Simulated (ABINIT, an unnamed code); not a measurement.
## CsI (Pm-3m): one start, several treatments of the self-energy

Aim: compare treatments of exchange, screening and correlation for the gap of CsI (Pm-3m).

Program: ABINIT 10.8.3. Level of theory: PBE and many-body steps on it, plane waves. Results are calculated unless marked as measured.

## 1. Starting point

Symmetry: Pm-3m, No. 221, cubic system. Conventional cell: a = 4.567 Å, b = 4.567 Å, c = 4.567 Å, α = 90.00°, β = 90.00°, γ = 90.00°. Nearest to Cs lie 8 I at 3.95 Å. Nearest to I lie 8 Cs at 3.95 Å. Farther neighbours and most contacts between anions are not listed.

The cell and positions come from the Crystallography Open Database and are kept as given unless a step says otherwise. Spin-orbit coupling is left out unless a step names it.

## 2. Empty states on the mesh, 4×4×4 mesh, 511 bands

This step: ABINIT 10.8.3; DFT, PBE, plane waves, norm-conserving pseudopotentials.

The sums over transitions need many empty states on a uniform mesh; this step solves for them.

The input, run.abi:

```
acell 3*1.0 Angstrom
rprim 
  4.566700000000 0.000000000000 0.000000000000
  0.000000000000 4.566700000000 0.000000000000
  0.000000000000 0.000000000000 4.566700000000
ntypat 2
znucl 55 53
natom 2
typat 1 2
xred 
  0.000000000000 0.000000000000 0.000000000000
  0.500000000000 0.500000000000 0.500000000000
pp_dirpath "pseudos"
pseudos "Cs.upf, I.upf"
ecut 31
ngkpt 4 4 4
nshiftk 1
shiftk 0 0 0
kptopt 1
chksymbreak 0
iscf -2
irdden 1
istwfk *1
nband 511
nbdbuf 46
tolwfr 1e-09
nstep 60
prtvol 0
indata_prefix "in"
outdata_prefix "out"
tmpdata_prefix "tmp"
```

Run with:

```sh
OMP_NUM_THREADS=1 mpirun -n 4 abinit run.abi > log
```

Numbers of over 12 decimals in the logs are rounded to 6 here.

Output:

```text
.Version 10.8.3 of ABINIT. v10.8.2 released Aug 2026.

 Symmetries : space group Pm -3 m (#221); Bravais cP (primitive cubic)
[... echo of the input left out ...]
== DATASET  1 ==================================================================
-   mpi_nproc: 4, omp_nthreads: 1 (-1 if OMP is not activated)

--- !DatasetInfo
iteration_state: {dtset: 1, }
dimensions: {natom: 2, nkpt: 10, mband: 511, nsppol: 1, nspinor: 1, nspden: 1, mpw: 5400, }
cutoff_energies: {ecut:  31.0, pawecutdg:  -1.0, }
[...]
6.14697    6.15650    6.15651    6.15652    6.15961    6.21834    6.21841    6.21864
   6.24339    6.26162    6.26261    6.28671    6.28677    6.28831    6.28976    6.29014
   6.29057    6.29134    6.29573    6.30653    6.32815    6.33084    6.34111
 prteigrs : prtvol=0 or 1, do not print more k-points.

== END DATASET(S) ==============================================================
================================================================================

 -outvars: echo values of variables after computation  --------
            nband         511
             nkpt          10
          spgroup         221
 [... the other variables as echoed above ...]

 Calculation completed.
```

The job ended after 16 min (4 MPI ranks of Intel Xeon 6975P-C (Granite Rapids), shared host; peak memory 0.77 GiB).

Numbers from this step:

| Quantity | Value |
| --- | --- |
| gap | 3.883 eV |
| k of the valence top | 0.5, 0.5, 0 |
| k of the conduction bottom | 0, 0, 0 |
| least direct gap | 3.969 eV |
| k points computed | 10 |
| lowest point of the top converged band, above the valence top | 153.3272 eV |

On this mesh the gap is 3.883 eV.

The density comes from a self-consistent run that is not shown.

## 3. Screening, 4×4×4 mesh, 194 bands, screening to 212.2 eV

The RPA dielectric matrix is built and inverted for each q.

This step: RPA screening on PBE, plane waves, norm-conserving pseudopotentials.

Changes to run.abi since step 2:

```diff
@@ -20,10 +20,11 @@
 chksymbreak 0
-iscf -2
-irdden 1
 istwfk *1
-nband 511
-nbdbuf 46
-tolwfr 1e-09
-nstep 60
-prtvol 0
+occopt 1
+irdwfk 1
+optdriver 3
+nband 194
+ecuteps 7.8
+inclvkb 2
+awtr 1
+symchi 1
 indata_prefix "in"
```

Output:

```text
.Version 10.8.3 of ABINIT. v10.8.2 released Aug 2026.

 Symmetries : space group Pm -3 m (#221); Bravais cP (primitive cubic)
[... echo of the input left out ...]
== DATASET  1 ==================================================================
-   mpi_nproc: 4, omp_nthreads: 1 (-1 if OMP is not activated)

--- !DatasetInfo
iteration_state: {dtset: 1, }
dimensions: {natom: 2, nkpt: 10, mband: 194, nsppol: 1, nspinor: 1, nspden: 1, mpw: 5400, }
cutoff_energies: {ecut:  31.0, pawecutdg:  -1.0, }
electrons: {nelect:   1.60000000E+01, charge:   0.00000000E+00, occopt:   1.00000000E+00, tsmear:   1.00000000E-02, }

 SCREENING: Calculation of the susceptibility and dielectric matrices

 Based on a program developped by R.W. Godby, V. Olevano, G. Onida, and L. Reining.
 Incorporated in ABINIT by V. Olevano, G.-M. Rignanese, and M. Torrent.
.Using double precision arithmetic ; gwpc =  8

[... cell and pseudopotentials left out ...]
--------------------------------------------------------------------------------

 ==== K-mesh for the wavefunctions ====
 Number of points in the irreducible wedge :    10
[... list of points left out ...]
 Together with 48 symmetry operations and time-reversal symmetry
 yields    64 points in the full Brillouin Zone.

 ==== Q-mesh for the screening function ====
 Number of points in the irreducible wedge :    10
[... list of points left out ...]
 Together with 48 symmetry operations and time-reversal symmetry
 yields    64 points in the full Brillouin Zone.

 setmesh: FFT mesh size selected  =    36x   36x   36
          total number of points  =        46656

 vcoul_init : cutoff-mode = AUXILIARY_FUNCTION
 q-points for optical limit:   1
     1)      0.000010    0.000020    0.000030

- screening: taking advantage of time-reversal symmetry
- Maximum band index for partially occupied states nbvw = 8
- Remaining bands to be divided among processors   nbcw = 186
- Number of bands treated by each node ~46

 Number of electrons calculated from density =   16.0000; Expected =   16.0000
 average of density, n =  0.024895
 r_s =    2.1245
 omega_plasma =   15.2200 [eV]

 calculating chi0 at frequencies [eV] :
  1    0.000000E+00    0.000000E+00
  2    0.000000E+00    1.521996E+01

--------------------------------------------------------------------------------
  q-point number  1        q = ( 0.000000, 0.000000, 0.000000) [r.l.u.]
--------------------------------------------------------------------------------
[... chi0 elements left out ...]
 For q-point:  0.000010 0.000020 0.000030
  dielectric constant =   3.1232
  dielectric constant without local fields =   3.8026

  Average fulfillment of the sum rule on Im[epsilon] for q-point    1 :     96.94  [%]
[... wings left out ...]
  q-point number  2        q = ( 0.250000, 0.000000, 0.000000) [r.l.u.]
--------------------------------------------------------------------------------
[... chi0 elements left out ...]
  Average fulfillment of the sum rule on Im[epsilon] for q-point    2 :    105.70  [%]

 [... 8 further q-points ...]
```

Wall time 3.5 min (4 MPI ranks); peak memory 2.3 GiB.

This step gave:

* ε∞ with local fields, on this mesh, along the program's q direction: 3.123
* the same without local fields: 3.803
* plasma frequency: 15.22 eV
* plane waves in the screening matrix: 691

Local fields lower ε∞ by 18 %.

## 4. G0W0, Godby-Needs plasmon pole

The self-energy is evaluated for the states that the input lists, and the levels follow from it, in one-shot runs by the linearised quasiparticle equation.

This step: G0W0 on PBE, plane waves, norm-conserving pseudopotentials.

Changes to run.abi since step 3:

```diff
@@ -23,8 +23,17 @@
 irdwfk 1
-optdriver 3
+optdriver 4
 nband 194
+gwcalctyp 0
+ecutsigx 31
+symsigma 1
+nkptgw 2
+kptgw 
+  0.5000000000 0.5000000000 0.0000000000
+  0.0000000000 0.0000000000 0.0000000000
+bdgw 
+  6 10
+  6 11
 ecuteps 7.8
-inclvkb 2
-awtr 1
-symchi 1
+irdscr 1
+ppmodel 1
 indata_prefix "in"
```

Output:

```text
.Version 10.8.3 of ABINIT. v10.8.2 released Aug 2026.

 Symmetries : space group Pm -3 m (#221); Bravais cP (primitive cubic)
[... echo of the input left out ...]
== DATASET  1 ==================================================================
-   mpi_nproc: 4, omp_nthreads: 1 (-1 if OMP is not activated)

--- !DatasetInfo
iteration_state: {dtset: 1, }
dimensions: {natom: 2, nkpt: 10, mband: 194, nsppol: 1, nspinor: 1, nspden: 1, mpw: 5400, }
cutoff_energies: {ecut:  31.0, pawecutdg:  -1.0, }
electrons: {nelect:   1.60000000E+01, charge:   0.00000000E+00, occopt:   1.00000000E+00, tsmear:   1.00000000E-02, }

 SIGMA: Calculation of the GW corrections

 Based on a program developped by R.W. Godby, V. Olevano, G. Onida, and L. Reining.
 Incorporated in ABINIT by V. Olevano, G.-M. Rignanese, and M. Torrent.
.Using double precision arithmetic ; gwpc =  8

[... cell and pseudopotentials left out ...]
--------------------------------------------------------------------------------

 ==== K-mesh for the wavefunctions ====
 Number of points in the irreducible wedge :    10
[... list of points left out ...]
 Together with 48 symmetry operations and time-reversal symmetry
 yields    64 points in the full Brillouin Zone.

 ==== Q-mesh for screening function ====
 Number of points in the irreducible wedge :    10
[... list of points left out ...]
 Together with 48 symmetry operations and time-reversal symmetry
 yields    64 points in the full Brillouin Zone.

 vcoul_init : cutoff-mode = AUXILIARY_FUNCTION
 q-points for optical limit:   1
     1)      0.000010    0.000020    0.000030
 setmesh: FFT mesh size selected  =    45x   45x   45
          total number of points  =        91125

 Number of electrons calculated from density =   16.0000; Expected =   16.0000
 average of density, n =  0.024895
 r_s =    2.1245
 omega_plasma =   15.2200 [eV]

 === KS Band Gaps ===
  >>>> For spin  1
   Minimum direct gap =   3.9685 [eV], located at k-point      :   0.0000  0.0000  0.0000
   Fundamental gap    =   3.8826 [eV], Top of valence bands at :   0.5000  0.5000  0.0000
                                       Bottom of conduction at :   0.0000  0.0000  0.0000
 SIGMA fundamental parameters:
 PLASMON POLE MODEL  1
 number of plane-waves for SigmaX                 5257
 number of plane-waves for SigmaC and W            691
 number of plane-waves for wavefunctions          5257
 number of bands                                   194
 number of independent spin polarizations            1
 number of spinorial components                      1
 number of k-points in IBZ                          10
 number of q-points in IBZ                          10
 number of symmetry operations                      48
 number of k-points in BZ                           64
 number of q-points in BZ                           64
 number of frequencies for dSigma/dE                 9
 frequency step for dSigma/dE [eV]                0.25
 number of omega for Sigma on real axis              0
 max omega for Sigma on real axis  [eV]           0.00
 zcut for avoiding poles [eV]                     0.10

 EPSILON^-1 parameters (SCR file):
 dimension of the eps^-1 matrix on file            691
 dimension of the eps^-1 matrix used               691
 number of plane-waves for wavefunctions          5257
 number of bands                                   194
 number of q-points in IBZ                          10
 number of frequencies                               2
 number of real frequencies                          1
 number of imag frequencies                          1

 matrix elements of self-energy operator (all in [eV])

 Perturbative Calculation

--- !SelfEnergy_ee
iteration_state: {dtset: 1, }
kpoint     : [   0.500,    0.500,    0.000, ]
spin       : 1
KS_gap     :    4.255
QP_gap     :    6.067
Delta_QP_KS:    1.812
data: !SigmaeeData |
     Band     E0 <VxcDFT>   SigX SigC(E0)      Z dSigC/dE  Sig(E)    E-E0       E
        6   0.521 -10.693 -14.016   1.498   0.796  -0.256 -12.146  -1.453  -0.932
        7   0.521 -10.693 -14.016   1.498   0.796  -0.256 -12.146  -1.453  -0.932
        8   1.377 -11.175 -14.175   1.330   0.801  -0.249 -12.512  -1.337   0.039
        9   5.632  -6.875  -3.183  -3.127   0.841  -0.189  -6.400   0.475   6.107
       10   6.310  -7.494  -3.617  -3.161   0.838  -0.193  -6.894   0.600   6.910

--- !SelfEnergy_ee
iteration_state: {dtset: 1, }
kpoint     : [   0.000,    0.000,    0.000, ]
spin       : 1
KS_gap     :    3.968
QP_gap     :    5.758
Delta_QP_KS:    1.790
data: !SigmaeeData |
     Band     E0 <VxcDFT>   SigX SigC(E0)      Z dSigC/dE  Sig(E)    E-E0       E
        6   1.291 -11.162 -14.184   1.337   0.801  -0.249 -12.512  -1.350  -0.059
        7   1.291 -11.162 -14.184   1.337   0.801  -0.249 -12.512  -1.350  -0.059
        8   1.291 -11.162 -14.184   1.337   0.801  -0.249 -12.512  -1.350  -0.059
        9   5.259  -6.867  -3.168  -3.178   0.844  -0.185  -6.428   0.440   5.699
       10   5.570  -6.929  -3.251  -3.081   0.840  -0.191  -6.428   0.501   6.071
       11   5.570  -6.929  -3.251  -3.081   0.840  -0.191  -6.428   0.501   6.071

== END DATASET(S) ==============================================================
================================================================================

 -outvars: echo values of variables after computation  --------
           etotal      0.0000000000E+00
            nband         194
             nkpt          10
          spgroup         221
 [... the other variables as echoed above ...]

 Calculation completed.
```

It took 5.1 min on 4 MPI ranks; peak memory 3.2 GiB.

Numbers from this step:

```yaml
g0w0_gap_on_the_points_computed: 5.66 eV
starting_gap_on_the_mesh: 3.883 eV
k_of_the_valence_top: 0.5, 0.5, 0
k_of_the_conduction_bottom: 0, 0, 0
z_at_the_valence_top: 0.801
z_at_the_conduction_bottom: 0.844
least_direct_g0w0_gap_on_the_computed_points: 5.758 eV
```

The gap on the mesh goes from 3.88 eV to 5.66 eV, a correction of +1.78 eV.

(Continued in part 2 of 2.)

[Paths, hosts, dates, memory and timing lines, banners, echoed tables and standing remarks are left out of the program output.]

[Logs are printed without paths, hosts, clocks, repeated set-up lines and the standing remarks that a program may print on its own settings, such as how far it seeks lower states.]

[Runs of the session that timed out or met a known fault of the program may be left out.]

[Hosts, paths, dates, database ids (printed as entryN), source tags and the programs' standing remarks are cut or masked in the printed files.]

[G0W0 gaps are taken among the corrected bands and points alone; a level outside them can change the order at an edge.]

[Where the unnamed code stands beside ABINIT at settings called matched, ABINIT's density can come from a denser mesh and the files from another edition; pairs whose starting gaps differed by over 0.03 eV were left out, so agreement reads better than it is.]
